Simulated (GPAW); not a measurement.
## CsBr (Pm-3m): changed settings of a GW run in GPAW

Aim: change inputs of a GW run on CsBr (Pm-3m) and see what moves.

Main program and level: GPAW 26.7.0; LDA and many-body steps on it, plane waves.

This is a report of a sequence of runs, with most program output left out.

The database entry behind the starting cell differs from later determinations by our own check (0.1 to 0.3 % short, probably kX units), so it need not match the best structure at ambient conditions.

### 1. Set-up

The structure is cubic, space group Pm-3m (No. 221). Conventional cell: a = 4.286 Å, b = 4.286 Å, c = 4.286 Å, α = 90.00°, β = 90.00°, γ = 90.00°. Nearest to Cs lie 8 Br at 3.71 Å. Nearest to Br lie 8 Cs at 3.71 Å. Farther neighbours and most contacts between anions are not listed.

As a file:

```xyz
2
Lattice="4.2860 0.0000 0.0000 0.0000 4.2860 0.0000 0.0000 0.0000 4.2860" Properties=species:S:1:pos:R:3 pbc="T T T"
Cs    0.0000    0.0000    0.0000
Br    2.1430    2.1430    2.1430
```

The cell and positions come from the Crystallography Open Database and are kept as given unless a step says otherwise. Spin-orbit coupling is left out unless a step names it.

### 2. Base

This step: GPAW 26.7.0; G0W0 on LDA, plane waves, PAW.

G0W0 replaces the xc potential by the self-energy, built once from these orbitals. Only a window of levels is corrected, while the sums run over the empty bands that the input names.

Input file run.py:

```python
import json
import numpy as np
from gpaw.mpi import world
from gpaw.response.g0w0 import G0W0

gw = G0W0('full.gpw',
    filename='gw',
    kpts=[0],
    bands=(6, 10),
    ecut=48,
    nbands=59,
    integrate_gamma='WS',
    ppa=True)
gw.calculate()
res = {mode: {k: v for k, v in r.items() if k != 'sigma_eskwn'}
       for mode, r in gw.all_results.items()}

if world.rank == 0:
    with open('result.json', 'w') as f:
        json.dump(res, f, default=lambda x: x.tolist())
```

On the command line:

```console
> mpirun -n 4 gpaw python run.py
```

The job ended after 9 s (4 MPI ranks of Intel Xeon 6975P-C (Granite Rapids), shared host; peak memory 1 GiB; 35 s of CPU time).

Numbers from this step:

```
G0W0 gap on the points computed              : 6.292 eV
least direct G0W0 gap on the computed points : 6.292 eV
Z at the valence top                         : 0.8160
Z at the conduction bottom                   : 0.8604
starting gap on the mesh                     : 4.136 eV
k of the valence top                         : 0, 0, 0
k of the conduction bottom                   : 0, 0, 0
```

The gap on the mesh goes from 4.14 eV to 6.29 eV, a correction of +2.16 eV.

### 3. Fit frequency of the plasmon pole

run.py, as its differences from that of step 2:

```diff
@@ -9,6 +9,7 @@
     bands=(6, 10),
-    ecut=48,
-    nbands=59,
+    ecut=64,
+    nbands=91,
     integrate_gamma='WS',
-    ppa=True)
+    ppa=True,
+    E0=10.0)
 gw.calculate()
```

On the command line:

```console
> mpirun -n 4 gpaw python run.py
```

The job ended after 12 s (4 MPI ranks; peak memory 1 GiB; 46 s of CPU time).

Numbers from this step:

| Property | Result |
| --- | --- |
| G0W0 gap on the points computed | 6.360 eV |
| least direct G0W0 gap on the computed points | 6.360 eV |
| Z at the valence top | 0.7978 |
| Z at the conduction bottom | 0.8449 |
| starting gap on the mesh | 4.136 eV |
| k of the valence top | 0, 0, 0 |
| k of the conduction bottom | 0, 0, 0 |

Against G0W0 in GPAW (4×4×4 mesh, 59 bands, screening to 48 eV, Godby-Needs plasmon pole), the gap moves by +0.068 eV.

### 4. Unknown kernel

This step: G0W0 with a vertex from the B3LYP kernel on LDA, plane waves, PAW.

run.py, as its differences from that of step 3:

```diff
@@ -13,3 +13,3 @@
     ppa=True,
-    E0=10.0)
+    xc='B3LYP')
 gw.calculate()
```

On the command line:

```console
> mpirun -n 4 gpaw python run.py
```

Run time: 12 s. Hardware: 4 MPI ranks; peak memory 0.58 GiB.

The run stopped with an error after 12 s.

The program's words: AttributeError: 'XCFlags' object has no attribute 'xc'

The fault put into this input: unknown kernel.

### 5. Side by side

Times are wall times on 4 MPI ranks of Intel Xeon 6975P-C (Granite Rapids), shared host, good to a factor of about two.

| run | mesh | bands | screening cutoff (eV) | DFT gap (eV) | gap on the mesh (eV) | direct (eV) | time |
| --- | --- | --- | --- | --- | --- | --- | --- |
| base | 4×4×4 | 59 | 48 | 4.136 | 6.292 | 6.292 | 9 s |
| fit frequency of the plasmon pole | 4×4×4 | 91 | 64 | 4.136 | 6.360 | 6.360 | 12 s |

### 6. Outcome

| Property | Result |
| --- | --- |
| base | 6.292 eV |
| fit frequency of the plasmon pole | 6.360 eV |
| known limits | not at the basis limit; no spin-orbit coupling |

What this shows: Fit frequency of the plasmon pole: +0.068 eV against base (keys changed: ecut_chi, nbands and E0; the shift is their joint effect). Bands and cutoff are finite, so the gap is not at the basis limit. The miss can reach some tenths of an eV and take either sign; the mesh is an error of its own. These stock PAW sets were not made for GW; the filled d or f shell of Br lies in the frozen core, which bears on start and correction. In the G0W0 runs levels were corrected at 1 k point alone, so a gap called «on the mesh» is the least over those, and an edge elsewhere would be missed. The many-body steps are scalar-relativistic: spin-orbit coupling is not in them.

[Paths, hosts, dates, memory and timing lines, banners, echoed tables and standing remarks are left out of the program output.]

[Logs are printed without paths, hosts, clocks, repeated set-up lines and the standing remarks that a program may print on its own settings, such as how far it seeks lower states.]

[Runs of the session that timed out or met a known fault of the program may be left out.]

[Hosts, paths, dates, database ids (printed as entryN), source tags and the programs' standing remarks are cut or masked in the printed files.]
